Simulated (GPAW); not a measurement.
# Cost against accuracy in the optics of NaCl

Settings are changed, step by step, from a base run on NaCl. The cell comes from an older database entry, whose edges can differ from later determinations, mostly by under a per cent.

Program: GPAW 26.7.0. Level of theory: DFT, PBE, plane-wave PAW (GPAW data sets), scalar-relativistic, RPA, optical limit. Results are calculated unless marked as measured.

This is a report of a sequence of runs, with most program output left out.

The database entry behind the starting cell differs from later determinations by our own check (an axis about 0.4 % short against later determinations), so it need not match the best structure at ambient conditions.

### 1. Starting point

It takes space group Fm-3m (No. 225, cubic). Conventional cell: a = 5.620 Å, b = 5.620 Å, c = 5.620 Å, α = 90.00°, β = 90.00°, γ = 90.00°. Nearest to Cl lie 6 Na at 2.81 Å. Nearest to Na lie 6 Cl at 2.81 Å. Farther neighbours and most contacts between anions are not listed.

Coordinates:

```xyz
2
Lattice="0.0000 2.8100 2.8100 2.8100 0.0000 2.8100 2.8100 2.8100 0.0000" Properties=species:S:1:pos:R:3 pbc="T T T"
Cl    2.8100    2.8100    2.8100
Na    0.0000    0.0000    0.0000
```

### 2. Bands for the response

At the fixed density, many empty bands are solved on the mesh of the response, since the spectrum sums over them.

This step: DFT, PBE, plane-wave PAW (GPAW data sets), scalar-relativistic, bands at fixed density (GPAW 26.7.0).

The input, nscf.py:

```python
from ase.dft.bandgap import bandgap
from gpaw import GPAW, FermiDirac

calc = GPAW('gs.gpw').fixed_density(kpts={'size': (11, 11, 11), 'gamma': True}, nbands=47, convergence={'bands': 41},
                                    occupations=FermiDirac(0.001), txt='nscf.txt')
print('gap (eV)', bandgap(calc, output=None)[0])
print('direct gap (eV)', bandgap(calc, direct=True, output=None)[0])
print('top band over the Fermi level (eV)', min(calc.get_eigenvalues(kpt=k)[40] for k in range(len(calc.get_ibz_k_points()))) - calc.get_fermi_level())
calc.write('full.gpw', mode='all')
```

Launch:

```sh
> OMP_NUM_THREADS=1 python nscf.py
```

The job ended after 88 s (1 thread of Arm Neoverse V1, shared host; peak memory 0.2 GiB).

Read-outs, printed or worked out from the files:

| Property | Result |
| --- | --- |
| gap on the k-mesh | 5.158 eV |
| direct gap on the mesh | 5.158 eV |

### 3. Dielectric function, RPA

Local fields let the induced charge screen the field inside the cell, which as a rule lowers ε, most along directions where the density is uneven.

This step: DFT, PBE, plane-wave PAW (GPAW data sets), scalar-relativistic, RPA, optical limit (GPAW 26.7.0).

The input, df.py:

```python
from gpaw.response.df import DielectricFunction

df = DielectricFunction('full.gpw', frequencies={'type': 'nonlinear', 'domega0': 0.03, 'omega2': 8},
                        ecut=50,
                        eta=0.15,
                        nbands=41,
                        txt='df.txt')
for direction in ['x']:
    df.get_dielectric_function(xc='RPA', direction=direction, filename=f'df_{direction}.csv')
```

Launch:

```sh
> OMP_NUM_THREADS=1 python df.py
```

Wall time 10 s (1 thread); peak memory 0.21 GiB.

Numbers from this step:

| Property | Result |
| --- | --- |
| electronic dielectric constant ε∞, mean over x, y and z (by symmetry where fewer were run) | 2.327 |
| main peak of Im epsilon, first axis | 8.844 eV |

Values under the direct gap are tails of Lorentzian lines. Table of Im ε, E ∥ x by photon energy; read off at these points:

```csv
photon energy (eV),"Im ε, E ∥ x"
0.00,0
0.50,0.00217
1.00,0.00445
1.50,0.00696
2.00,0.00985
2.50,0.0134
3.00,0.0179
3.50,0.0243
4.00,0.0342
4.50,0.0533
5.00,0.126
5.50,0.525
6.00,0.698
6.18,0.967
6.50,0.720
6.93,1.29
7.00,1.20
7.50,1.94
8.00,2.18
8.50,2.78
8.83,2.95
9.00,2.66
9.50,1.75
10.00,1.62
10.50,1.80
11.00,2.13
11.50,2.39
12.00,2.01
12.50,1.74
13.00,1.40
13.50,1.50
```

### 4. Scissors of 0.4 eV

The gap is opened by hand; the transitions move up and the static response falls.

df.py: that of step 3 with these lines changed.

```diff
@@ -6,2 +6,3 @@
                         nbands=41,
+                        eshift=0.4,
                         txt='df.txt')
```

Launch:

```sh
> OMP_NUM_THREADS=1 python df.py
```

It took 10 s on 1 thread; peak memory 0.21 GiB.

Numbers from this step:

* electronic dielectric constant ε∞, mean over x, y and z (by symmetry where fewer were run): 2.281
* main peak of Im epsilon, first axis: 9.243 eV

The runs together. The Im ε by photon energy; read off at these points:

```csv
photon energy (eV),base run,scissors of 0.4 eV
0.000,0,0
0.250,0.00108,9.4e-4
0.500,0.00217,0.00189
0.750,0.00329,0.00286
1.000,0.00445,0.00386
1.250,0.00567,0.00490
1.500,0.00696,0.00600
1.750,0.00835,0.00717
2.000,0.00985,0.00843
2.250,0.0115,0.00980
2.500,0.0134,0.0113
2.750,0.0155,0.0130
3.000,0.0179,0.0149
3.250,0.0208,0.0171
3.500,0.0243,0.0197
3.750,0.0286,0.0227
4.000,0.0342,0.0265
4.250,0.0418,0.0312
4.500,0.0533,0.0375
4.750,0.0736,0.0463
5.000,0.126,0.0604
5.250,0.243,0.0882
5.500,0.525,0.170
5.750,0.531,0.341
6.000,0.698,0.548
6.177,0.970,0.538
6.250,0.883,0.590
6.500,0.720,0.854
6.750,1.18,0.705
6.930,1.29,0.776
7.000,1.20,0.937
7.250,1.27,1.27
7.500,1.94,1.05
7.750,2.21,1.55
8.000,2.18,2.06
8.250,2.55,2.25
8.500,2.78,2.24
8.750,2.81,2.71
8.831,2.95,2.78
9.000,2.66,2.66
9.218,2.01,2.95
9.250,1.95,2.94
9.500,1.75,2.36
9.750,1.75,1.81
10.000,1.62,1.81
10.250,1.73,1.65
10.500,1.80,1.66
10.750,1.96,1.75
11.000,2.13,1.87
11.250,2.17,2.07
11.500,2.39,2.13
11.750,2.20,2.26
11.944,2.05,2.40
12.000,2.01,2.36
12.250,1.94,2.13
12.500,1.74,1.94
12.750,1.56,1.96
13.000,1.40,1.57
13.250,1.45,1.55
13.500,1.50,1.37
13.750,1.43,1.49
```

ε∞ goes from 2.33 to 2.28 and the main peak goes from 8.84 to 9.24 eV, at about the same cost with the bands' step included (this step alone took 10 s, against 10 s).

### 5. Scissors of 0.8 eV

A scissors shift moves all empty bands up rigidly, as a cheap stand-in for the quasiparticle correction.

df.py: that of step 4 with these lines changed.

```diff
@@ -6,3 +6,3 @@
                         nbands=41,
-                        eshift=0.4,
+                        eshift=0.8,
                         txt='df.txt')
```

Launch:

```sh
> OMP_NUM_THREADS=1 python df.py
```

The job ended after 10 s (1 thread; peak memory 0.21 GiB).

Read-outs, printed or worked out from the files:

| Item | Value |
| --- | --- |
| electronic dielectric constant ε∞, mean over x, y and z (by symmetry where fewer were run) | 2.238 |
| main peak of Im epsilon, first axis | 9.643 eV |

The runs together. Table of Im ε by photon energy; read off at these points:

| photon energy (eV) | base run | scissors of 0.8 eV |
| --- | --- | --- |
| 0.00 | 0 | 0 |
| 0.50 | 0.00217 | 0.00166 |
| 1.00 | 0.00445 | 0.00337 |
| 1.50 | 0.00696 | 0.00522 |
| 2.00 | 0.00985 | 0.00729 |
| 2.50 | 0.0134 | 0.00970 |
| 3.00 | 0.0179 | 0.0126 |
| 3.50 | 0.0243 | 0.0163 |
| 4.00 | 0.0342 | 0.0213 |
| 4.50 | 0.0533 | 0.0287 |
| 5.00 | 0.126 | 0.0411 |
| 5.50 | 0.525 | 0.0693 |
| 6.00 | 0.698 | 0.218 |
| 6.18 | 0.967 | 0.382 |
| 6.50 | 0.720 | 0.530 |
| 6.93 | 1.29 | 0.918 |
| 7.00 | 1.20 | 0.955 |
| 7.50 | 1.94 | 1.12 |
| 8.00 | 2.18 | 1.15 |
| 8.50 | 2.78 | 2.15 |
| 8.83 | 2.95 | 2.18 |
| 9.00 | 2.66 | 2.44 |
| 9.50 | 1.75 | 2.70 |
| 9.62 | 1.81 | 2.95 |
| 10.00 | 1.62 | 2.07 |
| 10.50 | 1.80 | 1.79 |
| 11.00 | 2.13 | 1.71 |
| 11.50 | 2.39 | 1.93 |
| 12.00 | 2.01 | 2.15 |
| 12.34 | 1.97 | 2.41 |
| 12.50 | 1.74 | 2.26 |
| 13.00 | 1.40 | 1.93 |
| 13.50 | 1.50 | 1.55 |

ε∞ goes from 2.33 to 2.24 and the main peak goes from 8.84 to 9.64 eV, at about the same cost with the bands' step included (this step alone took 10 s, against 10 s).

### 6. Scissors of 1.2 eV

df.py: that of step 5 with these lines changed.

```diff
@@ -6,3 +6,3 @@
                         nbands=41,
-                        eshift=0.8,
+                        eshift=1.2,
                         txt='df.txt')
```

Launch:

```sh
> OMP_NUM_THREADS=1 python df.py
```

Wall time 9.9 s (1 thread); peak memory 0.21 GiB.

Read-outs, printed or worked out from the files:

- electronic dielectric constant ε∞, mean over x, y and z (by symmetry where fewer were run): 2.198
- main peak of Im epsilon, first axis: 10.04 eV

The runs together. Im ε against photon energy; read off at these points:

```
photon energy (eV)  base run  scissors of 1.2 eV
              0.00         0                   0
              0.50   0.00217             0.00146
              1.00   0.00445             0.00297
              1.50   0.00696             0.00458
              2.00   0.00985             0.00637
              2.50    0.0134             0.00841
              3.00    0.0179              0.0108
              3.50    0.0243              0.0138
              4.00    0.0342              0.0177
              4.50    0.0533              0.0230
              5.00     0.126              0.0310
              5.50     0.525              0.0451
              6.00     0.698              0.0812
              6.18     0.967               0.120
              6.50     0.720               0.283
              6.93      1.29               0.526
              7.00      1.20               0.551
              7.50      1.94               0.783
              8.00      2.18                1.23
              8.50      2.78                1.41
              8.83      2.95                2.08
              9.00      2.66                2.25
              9.50      1.75                2.66
             10.00      1.62                2.91
             10.50      1.80                1.88
             11.00      2.13                1.70
             11.50      2.39                1.75
             12.00      2.01                2.02
             12.50      1.74                2.21
             12.75      1.56                2.41
             13.00      1.40                2.18
             13.50      1.50                1.98
```

ε∞ goes from 2.33 to 2.20 and the main peak goes from 8.84 to 10.0 eV, at about the same cost with the bands' step included (this step alone took 9.9 s, against 10 s).

### 7. Scissors of 1.6 eV

df.py: that of step 6 with these lines changed.

```diff
@@ -6,3 +6,3 @@
                         nbands=41,
-                        eshift=1.2,
+                        eshift=1.6,
                         txt='df.txt')
```

Launch:

```sh
> OMP_NUM_THREADS=1 python df.py
```

It took 10 s on 1 thread; peak memory 0.21 GiB.

Numbers from this step:

```
electronic dielectric constant ε∞, mean over x, y and z (by symmetry where fewer were run) : 2.161
main peak of Im epsilon, first axis                                                        : 10.44 eV
```

The Im ε has structure finer than the step of the table below, so its rows give means over 0.5 eV, whole bins alone (the curve runs from 0 to 14.0 eV). Peaks (eV: height): base run 8.83: 2.95, 11.48: 2.39; scissors of 1.6 eV 10.45: 2.95, 13.08: 2.41.

The runs together. The Im ε by photon energy; means over each step:

| photon energy (eV) | base run | scissors of 1.6 eV |
| --- | --- | --- |
| 0.5 | 0.00218 | 0.00130 |
| 1.0 | 0.00446 | 0.00264 |
| 1.5 | 0.00698 | 0.00406 |
| 2.0 | 0.00988 | 0.00561 |
| 2.5 | 0.0134 | 0.00737 |
| 3.0 | 0.0180 | 0.00942 |
| 3.5 | 0.0244 | 0.0119 |
| 4.0 | 0.0345 | 0.0150 |
| 4.5 | 0.0548 | 0.0191 |
| 5.0 | 0.138 | 0.0249 |
| 5.5 | 0.459 | 0.0338 |
| 6.0 | 0.733 | 0.0508 |
| 6.5 | 0.849 | 0.110 |
| 7.0 | 1.19 | 0.397 |
| 7.5 | 1.85 | 0.656 |
| 8.0 | 2.26 | 0.816 |
| 8.5 | 2.71 | 1.18 |
| 9.0 | 2.57 | 1.65 |
| 9.5 | 1.80 | 2.21 |
| 10.0 | 1.66 | 2.66 |
| 10.5 | 1.82 | 2.70 |
| 11.0 | 2.11 | 1.86 |
| 11.5 | 2.30 | 1.68 |
| 12.0 | 2.03 | 1.78 |
| 12.5 | 1.74 | 2.07 |
| 13.0 | 1.45 | 2.30 |
| 13.5 | 1.47 | 2.11 |

ε∞ goes from 2.33 to 2.16 and the main peak goes from 8.84 to 10.4 eV, at about the same cost with the bands' step included (this step alone took 10 s, against 10 s).

### 8. Scissors of 2 eV

df.py: that of step 7 with these lines changed.

```diff
@@ -6,3 +6,3 @@
                         nbands=41,
-                        eshift=1.6,
+                        eshift=2.0,
                         txt='df.txt')
```

Launch:

```sh
> OMP_NUM_THREADS=1 python df.py
```

The job ended after 10 s (1 thread; peak memory 0.21 GiB).

Numbers from this step:

- electronic dielectric constant ε∞, mean over x, y and z (by symmetry where fewer were run): 2.126
- main peak of Im epsilon, first axis: 10.85 eV

The runs together. Im ε against photon energy; read off at these points:

```
photon energy (eV)  base run  scissors of 2 eV
             0.000         0                 0
             0.250   0.00108            5.8e-4
             0.500   0.00217           0.00116
             0.750   0.00329           0.00175
             1.000   0.00445           0.00235
             1.250   0.00567           0.00296
             1.500   0.00696           0.00360
             1.750   0.00835           0.00427
             2.000   0.00985           0.00497
             2.250    0.0115           0.00570
             2.500    0.0134           0.00649
             2.750    0.0155           0.00733
             3.000    0.0179           0.00823
             3.250    0.0208           0.00922
             3.500    0.0243            0.0103
             3.750    0.0286            0.0115
             4.000    0.0342            0.0128
             4.250    0.0418            0.0143
             4.500    0.0533            0.0160
             4.750    0.0736            0.0180
             5.000     0.126            0.0203
             5.250     0.243            0.0231
             5.500     0.525            0.0265
             5.750     0.531            0.0307
             6.000     0.698            0.0362
             6.177     0.970            0.0413
             6.250     0.883            0.0438
             6.500     0.720            0.0552
             6.750      1.18            0.0755
             6.930      1.29             0.106
             7.000      1.20             0.127
             7.250      1.27             0.246
             7.500      1.94             0.524
             7.750      2.21             0.535
             8.000      2.18             0.707
             8.250      2.55             0.878
             8.500      2.78             0.730
             8.750      2.81              1.19
             8.831      2.95              1.26
             9.000      2.66              1.20
             9.250      1.95              1.28
             9.500      1.75              1.94
             9.750      1.75              2.21
            10.000      1.62              2.18
            10.250      1.73              2.56
            10.500      1.80              2.78
            10.750      1.96              2.81
            10.881      2.10              2.94
            11.000      2.13              2.67
            11.250      2.17              1.95
            11.500      2.39              1.75
            11.750      2.20              1.76
            12.000      2.01              1.63
            12.250      1.94              1.73
            12.500      1.74              1.81
            12.750      1.56              1.97
            13.000      1.40              2.15
            13.250      1.45              2.18
            13.500      1.50              2.41
            13.750      1.43              2.23
```

ε∞ goes from 2.33 to 2.13 and the main peak goes from 8.84 to 10.8 eV, at about the same cost with the bands' step included (this step alone took 10 s, against 10 s).

### 9. Cost and result

Times include the step that made the bands; memory is that of the last step alone.

Times are for 1 thread of Arm Neoverse V1, shared host. Results by setting:

```csv
no.,run,"electronic dielectric constant ε∞, mean over x, y and z (by symmetry where fewer were run)","main peak of Im epsilon, first axis (eV)",time,memory (GiB)
1,"dielectric function, RPA",2.327,8.844,98 s,0.21
2,scissors of 0.4 eV,2.281,9.243,98 s,0.21
3,scissors of 0.8 eV,2.238,9.643,98 s,0.21
4,scissors of 1.2 eV,2.198,10.04,98 s,0.21
5,scissors of 1.6 eV,2.161,10.44,98 s,0.21
6,scissors of 2 eV,2.126,10.85,98 s,0.21
```

### 10. What came out

```
electronic dielectric constant ε∞, mean over x, y and z (by symmetry where fewer were run) (RPA) : 2.33
main peak of Im epsilon, first axis                                                              : 8.84 eV
```

**Reading.** ε∞ moves most in “scissors of 2 eV” (-9 %), “scissors of 1.6 eV” (-7 %) and “scissors of 1.2 eV” (-6 %). On the mesh the gap is 5.16 eV and the least direct gap 5.16 eV. Across the runs of step 9 the electronic dielectric constant ε∞, mean over x, y and z (by symmetry where fewer were run) runs from 2.13 (scissors of 2 eV) to 2.33 (dielectric function, RPA). Excitons and phonon-assisted transitions are missing; PBE gaps are as a rule too small, which pulls the onset down and ε∞ up. The sum runs over mesh points, so small or evenly spaced maxima can still be ripples of the mesh.

[Machine, clock and banner lines and Python warnings are left out of the logs.]

[Logs are printed without paths, hosts, clocks, repeated set-up lines and the standing remarks that a program may print on its own settings, such as how far it seeks lower states.]

[Hosts, paths, dates, database ids (printed as entryN), source tags and the programs' standing remarks are cut or masked in the printed files.]
